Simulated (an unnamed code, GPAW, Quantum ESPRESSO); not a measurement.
# ZrO2: valence-band photoemission, part 3 of 8

Aim: the valence spectrum of ZrO2 from He I to hard X-rays, and which orbitals make each feature.

unnamed code, Quantum ESPRESSO 7.5 and GPAW 26.7.0; DFT, LDA, plane-wave PAW, default files, scalar-relativistic (the session's first sound run).

So far. Step 2 (Self-consistent run, DOS and bands): At this lattice the functional leaves a pressure of -6.7 GPa, which narrows the bands against the functional's own equilibrium. Step 3 (With PBEsol): At this level the gap is 3.32 eV on the path.

The database entry behind the starting cell differs from later determinations by our own check (about 0.5 % short), so it need not match the best structure at ambient conditions.

## Step 4: Quantum ESPRESSO: self-consistent run

This step: DFT, LDA, plane waves, ultrasoft GBRV pseudopotentials, scalar-relativistic (Quantum ESPRESSO 7.5).

The main run's cell is run in Quantum ESPRESSO, with other potentials, to see which digits hang on the program.

scf.in

```
&control
  calculation = 'scf'
  prefix = 'pes'
  outdir = './tmp'
  pseudo_dir = './pp'
  tprnfor = .true.
  tstress = .true.
/
&system
  ibrav = 0
  nat = 3
  ntyp = 2
  ecutwfc = 40.0
  ecutrho = 200.0
  occupations = 'smearing'
  nbnd = 22
  smearing = 'fd'
  degauss = 0.00147
/
&electrons
  conv_thr = 3e-09
  mixing_beta = 0.5
  electron_maxstep = 120
/
ATOMIC_SPECIES
Zr 91.2240 zr_lda_v1.uspp.F.UPF
O 15.9990 o_lda_v1.2.uspp.F.UPF
CELL_PARAMETERS angstrom
 0.000000000 2.535000000 2.535000000
 2.535000000 0.000000000 2.535000000
 2.535000000 2.535000000 0.000000000
ATOMIC_POSITIONS crystal
Zr 0.000000000 0.000000000 0.000000000
O 0.750000000 0.750000000 0.750000000
O 0.250000000 0.250000000 0.250000000
K_POINTS automatic
10 10 10 0 0 0
```

On the command line:

```sh
OMP_NUM_THREADS=1 mpirun -n 2 pw.x -nk 2 -in scf.in > scf.out
```

Log:

```text
Program PWSCF v.7.5 starts

     This program is part of the open-source Quantum ESPRESSO suite
     for quantum simulation of materials; please cite
         "P. Giannozzi et al., J. Phys.:Condens. Matter 21 395502 (2009);
         "P. Giannozzi et al., J. Phys.:Condens. Matter 29 465901 (2017);
         "P. Giannozzi et al., J. Chem. Phys. 152 154105 (2020);
          URL
     in publications or presentations arising from this work. More details at

     Parallel version (MPI & OpenMP), running on       2 processor cores
     Number of MPI processes:                 2
     Threads/MPI process:                     1

     MPI processes distributed on     1 nodes
     109235 MiB available memory on the printing compute node when the environment starts

     Current dimensions of program PWSCF are:
     Max number of different atomic species (ntypx) = 10
     Max number of k-points (npk) =  40000
     Max angular momentum in pseudopotentials (lmaxx) =  4
     Message from routine setup:
     using ibrav=0 with symmetry is DISCOURAGED, use correct ibrav instead

     K-points division:     npool     =       2
     Subspace diagonalization in iterative solution of the eigenvalue problem:
     a serial algorithm will be used

     G-vector sticks info
     --------------------
     sticks:   dense  smooth     PW     G-vecs:    dense   smooth      PW
     Sum         637     511    163                10489     7631    1363

     Using Slab Decomposition

     bravais-lattice index     =            0
     lattice parameter (alat)  =       6.7747  a.u.
     unit-cell volume          =     219.8672 (a.u.)^3
     number of atoms/cell      =            3
     number of atomic types    =            2
     number of electrons       =        24.00
     number of Kohn-Sham states=           22
     kinetic-energy cutoff     =      40.0000  Ry
     charge density cutoff     =     200.0000  Ry
     scf convergence threshold =      3.0E-09
     mixing beta               =       0.5000
     number of iterations used =            8  plain     mixing
     Exchange-correlation= SLA  PZ   NOGX NOGC
                           (   1   1   0   0   0   0   0)

     celldm(1)=   6.774727  celldm(2)=   0.000000  celldm(3)=   0.000000
     celldm(4)=   0.000000  celldm(5)=   0.000000  celldm(6)=   0.000000

     crystal axes: (cart. coord. in units of alat)
               a(1) = (   0.000000   0.707107   0.707107 )
               a(2) = (   0.707107   0.000000   0.707107 )
               a(3) = (   0.707107   0.707107   0.000000 )

     reciprocal axes: (cart. coord. in units 2 pi/alat)
               b(1) = ( -0.707107  0.707107  0.707107 )
               b(2) = (  0.707107 -0.707107  0.707107 )
               b(3) = (  0.707107  0.707107 -0.707107 )

     PseudoPot. # 1 for Zr read from file:
     ./pp/zr_lda_v1.uspp.F.UPF
     Pseudo is Ultrasoft + core correction, Zval = 12.0
     Generated by new atomic code, or converted to UPF format
     Using radial grid of  887 points,  6 beta functions with:
                l(1) =   0
                l(2) =   0
                l(3) =   1
                l(4) =   1
                l(5) =   2
                l(6) =   2
     Q(r) pseudized with  6 coefficients,  rinner =    1.200   1.200   1.200
                                                       1.200   1.200

     PseudoPot. # 2 for O  read from file:
     ./pp/o_lda_v1.2.uspp.F.UPF
     Pseudo is Ultrasoft + core correction, Zval =  6.0
     Generated by new atomic code, or converted to UPF format
     Using radial grid of  737 points,  5 beta functions with:
                l(1) =   0
                l(2) =   0
                l(3) =   1
                l(4) =   1
                l(5) =   2
     Q(r) pseudized with  8 coefficients,  rinner =    0.900   0.900   0.900
                                                       0.900   0.900

     atomic species   valence    mass     pseudopotential
     Zr               12.00    91.22400     Zr( 1.00)
     O                 6.00    15.99900     O ( 1.00)

     48 Sym. Ops., with inversion, found

   Cartesian axes

     site n.     atom                  positions (alat units)
         1        Zr     tau(   1) = (   0.0000000   0.0000000   0.0000000  )
         2        O      tau(   2) = (   1.0606602   1.0606602   1.0606602  )
         3        O      tau(   3) = (   0.3535534   0.3535534   0.3535534  )

     number of k points=    47  Fermi-Dirac smearing, width (Ry)=  0.0015
                       cart. coord. in units 2pi/alat
        k(    1) = (   0.0000000   0.0000000   0.0000000), wk =   0.0020000
        k(    2) = (   0.0707107   0.0707107  -0.0707107), wk =   0.0160000
        k(    3) = (   0.1414214   0.1414214  -0.1414214), wk =   0.0160000
        k(    4) = (   0.2121320   0.2121320  -0.2121320), wk =   0.0160000
        k(    5) = (   0.2828427   0.2828427  -0.2828427), wk =   0.0160000
        k(    6) = (  -0.3535534  -0.3535534   0.3535534), wk =   0.0080000
        k(    7) = (   0.1414214  -0.0000000   0.0000000), wk =   0.0120000
        k(    8) = (   0.2121320   0.0707107  -0.0707107), wk =   0.0480000
        k(    9) = (   0.2828427   0.1414214  -0.1414214), wk =   0.0480000
        k(   10) = (   0.3535534   0.2121320  -0.2121320), wk =   0.0480000
        k(   11) = (  -0.2828427  -0.4242641   0.4242641), wk =   0.0480000
        k(   12) = (  -0.2121320  -0.3535534   0.3535534), wk =   0.0480000
        k(   13) = (  -0.1414214  -0.2828427   0.2828427), wk =   0.0480000
        k(   14) = (  -0.0707107  -0.2121320   0.2121320), wk =   0.0480000
        k(   15) = (   0.0000000  -0.1414214   0.1414214), wk =   0.0240000
        k(   16) = (   0.2828427  -0.0000000   0.0000000), wk =   0.0120000
[...]
k(   40) = (   0.0000000  -0.2828427   0.4242641), wk =   0.0480000
        k(   41) = (  -0.1414214  -0.5656854   0.7071068), wk =   0.0480000
        k(   42) = (  -0.0707107  -0.4949747   0.6363961), wk =   0.0960000
        k(   43) = (   0.0000000  -0.4242641   0.5656854), wk =   0.0480000
        k(   44) = (  -0.7071068   0.1414214   0.0000000), wk =   0.0240000
        k(   45) = (  -0.1414214  -0.4242641   0.7071068), wk =   0.0480000
        k(   46) = (  -0.0707107  -0.3535534   0.6363961), wk =   0.0480000
        k(   47) = (  -0.7071068   0.2828427   0.0000000), wk =   0.0240000

     Dense  grid:    10489 G-vectors     FFT dimensions: (  32,  32,  32)

     Smooth grid:     7631 G-vectors     FFT dimensions: (  27,  27,  27)

[...]
21.1185  21.1185  25.5356  27.4739  27.4739  34.3331

          k = 0.2121 0.2121-0.2121 (   938 PWs)   bands (ev):

   -35.7078 -14.1282 -13.6765 -13.6765  -5.0048  -3.6869   7.4195   7.4195
     8.6104  10.1362  10.5873  10.5873  16.1672  16.1672  18.5962  20.8195
    20.8195  21.3971  25.1694  28.8297  28.8297  33.3448

          k = 0.2828 0.2828-0.2828 (   941 PWs)   bands (ev):

   -35.6948 -14.2989 -13.6956 -13.6956  -4.8786  -3.6159   7.6666   7.6666
     9.2578   9.7165  10.4351  10.4351  16.1126  16.1126  18.2979  20.7035
    20.7035  21.2190  25.5746  30.3291  30.3291  32.9173

          k =-0.3536-0.3536 0.3536 (   960 PWs)   bands (ev):

   -35.6898 -14.3616 -13.7028 -13.7028  -4.8784  -3.5322   7.7520   7.7520
     9.4883   9.5600  10.4113  10.4113  16.0373  16.0373  18.3288  20.6898
    20.6898  20.8759  25.9797  31.0242  31.0242  33.4204

          k = 0.1414-0.0000 0.0000 (   937 PWs)   bands (ev):

   -35.7350 -13.7143 -13.6447 -13.6447  -5.6887  -3.3146   6.8503   6.8503
     7.1433  10.6773  11.5633  11.5633  15.4798  15.7360  19.0144  21.2409
    21.2409  21.4382  26.0604  26.6390  26.6390  35.2777

          k = 0.2121 0.0707-0.0707 (   935 PWs)   bands (ev):

   -35.7248 -13.8612 -13.6670 -13.6634  -5.3784  -3.5253   7.0527   7.0676
     7.7596   9.9561  11.3714  11.4136  15.7325  16.0638  19.3818  20.8044
    20.8580  21.2347  25.8533  27.2300  27.2617  33.7819

          k = 0.2828 0.1414-0.1414 (   941 PWs)   bands (ev):

[...]
20.7007  21.4814  25.4898  28.2311  28.4783  32.8394

          k = 0.3536 0.2121-0.2121 (   931 PWs)   bands (ev):

[...]
20.4874  21.7421  25.5759  29.5050  30.0752  32.4392

          k =-0.2828-0.4243 0.4243 (   940 PWs)   bands (ev):

[...]
20.5402  21.4986  26.0517  30.6782  30.9392  32.6227

          k =-0.2121-0.3536 0.3536 (   942 PWs)   bands (ev):

[...]
20.6216  21.5870  25.9213  30.0266  31.1564  32.3751

          k =-0.1414-0.2828 0.2828 (   936 PWs)   bands (ev):

[...]
20.7855  21.8054  25.4539  28.6883  29.9448  32.4629

          k =-0.0707-0.2121 0.2121 (   940 PWs)   bands (ev):

[...]
21.0898  21.3875  25.5768  27.5482  28.3243  33.1452

          k = 0.0000-0.1414 0.1414 (   931 PWs)   bands (ev):

[...]
21.1059  21.3960  25.8943  26.8697  27.1347  34.2771

          k = 0.2828-0.0000 0.0000 (   942 PWs)   bands (ev):

[...]
20.4660  20.8422  26.1503  27.4688  27.4688  32.7730

          k = 0.3536 0.0707-0.0707 (   942 PWs)   bands (ev):

[...]
k = 0.4243 0.1414-0.1414 (   933 PWs)   bands (ev):

[...]
k =-0.2121-0.4950 0.4950 (   937 PWs)   bands (ev):

[...]
k =-0.1414-0.4243 0.4243 (   941 PWs)   bands (ev):

[...]
k =-0.0707-0.3536 0.3536 (   939 PWs)   bands (ev):

[...]
k = 0.0000-0.2828 0.2828 (   937 PWs)   bands (ev):

[...]
k = 0.4243 0.0000-0.0000 (   938 PWs)   bands (ev):

[...]
k = 0.4950 0.0707-0.0707 (   943 PWs)   bands (ev):

[...]
k =-0.1414-0.5657 0.5657 (   945 PWs)   bands (ev):

[...]
k =-0.0707-0.4950 0.4950 (   953 PWs)   bands (ev):

[...]
k =-0.0000-0.4243 0.4243 (   945 PWs)   bands (ev):

[...]
k = 0.5657-0.0000 0.0000 (   942 PWs)   bands (ev):

[...]
k =-0.0707-0.6364 0.6364 (   950 PWs)   bands (ev):

[...]
k = 0.0000-0.5657 0.5657 (   951 PWs)   bands (ev):

[...]
k =-0.7071 0.0000 0.0000 (   950 PWs)   bands (ev):

[...]
k = 0.2828 0.1414 0.0000 (   934 PWs)   bands (ev):

[...]
k = 0.3536 0.2121-0.0707 (   937 PWs)   bands (ev):

[...]
k =-0.2828-0.4243 0.5657 (   936 PWs)   bands (ev):

[...]
k =-0.2121-0.3536 0.4950 (   942 PWs)   bands (ev):

[...]
k = 0.4243 0.1414-0.0000 (   937 PWs)   bands (ev):

[...]
k =-0.2121-0.4950 0.6364 (   941 PWs)   bands (ev):

[...]
k =-0.1414-0.4243 0.5657 (   944 PWs)   bands (ev):

[...]
k =-0.0707-0.3536 0.4950 (   939 PWs)   bands (ev):

[...]
k = 0.0000-0.2828 0.4243 (   937 PWs)   bands (ev):

[...]
k =-0.1414-0.5657 0.7071 (   944 PWs)   bands (ev):

[...]
k =-0.0707-0.4950 0.6364 (   943 PWs)   bands (ev):

[...]
k = 0.0000-0.4243 0.5657 (   938 PWs)   bands (ev):

[...]
19.7942  23.8278  27.3548  27.5751  29.7231  30.9494

          k =-0.7071 0.1414 0.0000 (   956 PWs)   bands (ev):

   -35.6727 -14.3627 -13.8798 -13.8193  -4.3775  -3.6935   6.1978   8.5238
     9.0210  10.3658  10.5873  12.0133  15.9812  16.8023  18.1318  19.2157
    19.5305  25.0349  26.0490  28.1030  28.8520  30.1645

          k =-0.1414-0.4243 0.7071 (   940 PWs)   bands (ev):

   -35.6770 -14.2142 -14.0049 -13.7893  -4.1142  -4.0306   7.0951   7.7080
     9.0202   9.9395  10.9722  11.3882  16.2827  16.5904  18.6454  18.8550
    19.7816  23.5747  27.1500  28.2355  29.1855  30.7836

          k =-0.0707-0.3536 0.6364 (   936 PWs)   bands (ev):

   -35.6743 -14.1602 -14.0916 -13.8030  -4.1055  -3.9784   7.2238   7.4341
     9.3709   9.7234  10.8280  11.6579  16.3830  16.6174  18.4855  18.7363
    19.7190  23.8947  27.3678  28.3532  28.6457  31.3604

          k =-0.7071 0.2828 0.0000 (   940 PWs)   bands (ev):

   -35.6727 -14.2208 -14.0367 -13.8219  -4.1559  -3.8950   6.8244   7.7024
     9.4072   9.9196  10.6658  11.8954  16.3645  16.7063  18.3359  18.7218
    19.6120  24.3727  27.2930  28.0475  28.4283  30.5306

     the Fermi energy is    13.2273 ev

!    total energy              =    -164.35791689 Ry
     estimated scf accuracy    <          6.1E-10 Ry
     smearing contrib. (-TS)   =       0.00000000 Ry
     internal energy E=F+TS    =    -164.35791689 Ry

     The total energy is F=E-TS. E is the sum of the following terms:
     one-electron contribution =     -23.19639952 Ry
     hartree contribution      =      26.77899323 Ry
     xc contribution           =     -32.28029270 Ry
     ewald contribution        =    -135.66021790 Ry

     convergence has been achieved in   9 iterations

     negative rho (up, down):  6.490E-02 0.000E+00

     Forces acting on atoms (cartesian axes, Ry/au):

     atom    1 type  1   force =     0.00000000   -0.00000000    0.00000000
     atom    2 type  2   force =    -0.00000000   -0.00000000   -0.00000000
     atom    3 type  2   force =     0.00000000    0.00000000    0.00000000

     Total force =     0.000000     Total SCF correction =     0.000000

     Computing stress (Cartesian axis) and pressure

     negative rho (up, down):  6.490E-02 0.000E+00
          total   stress  (Ry/bohr**3)                   (kbar)     P=      -62.62
  -0.00042567  -0.00000000   0.00000000          -62.62       -0.00        0.00
  -0.00000000  -0.00042567   0.00000000           -0.00      -62.62        0.00
   0.00000000   0.00000000  -0.00042567            0.00        0.00      -62.62

     XML data file, charge density, pseudopotentials, collected wavefunctions

     Called by init_run:

     Called by electrons:

     Called by c_bands:

     Called by *egterg:

     Called by h_psi:

     General routines

     Parallel routines

=------------------------------------------------------------------------------=
   JOB DONE.
=------------------------------------------------------------------------------=
```

Hardware: 2 MPI ranks of Arm Neoverse V1, shared host.

Numbers from this step:

```
free energy       : -2236.2034 eV
Fermi energy      : 13.23 eV
pressure          : -6.262 GPa
gap on the k-mesh : 3.284 eV
```

At this level the gap is 3.28 eV on the k-mesh of the self-consistent run, which can miss the band edges.

(Continued in part 4 of 8.)

[Logs are printed without paths, hosts, clocks, repeated set-up lines and the standing remarks that a program may print on its own settings, such as how far it seeks lower states.]

[Hosts, paths, dates, database ids (printed as entryN), source tags and the programs' standing remarks are cut or masked in the printed files.]

[Maps of the electrostatic potential energy from the unnamed code leave out the sawtooth potential of an applied field or a dipole correction, so their vacuum need not be flat; work functions include it.]

[Peak lists hold at most the 14 tallest peaks of each spectrum; further lines can be left out.]
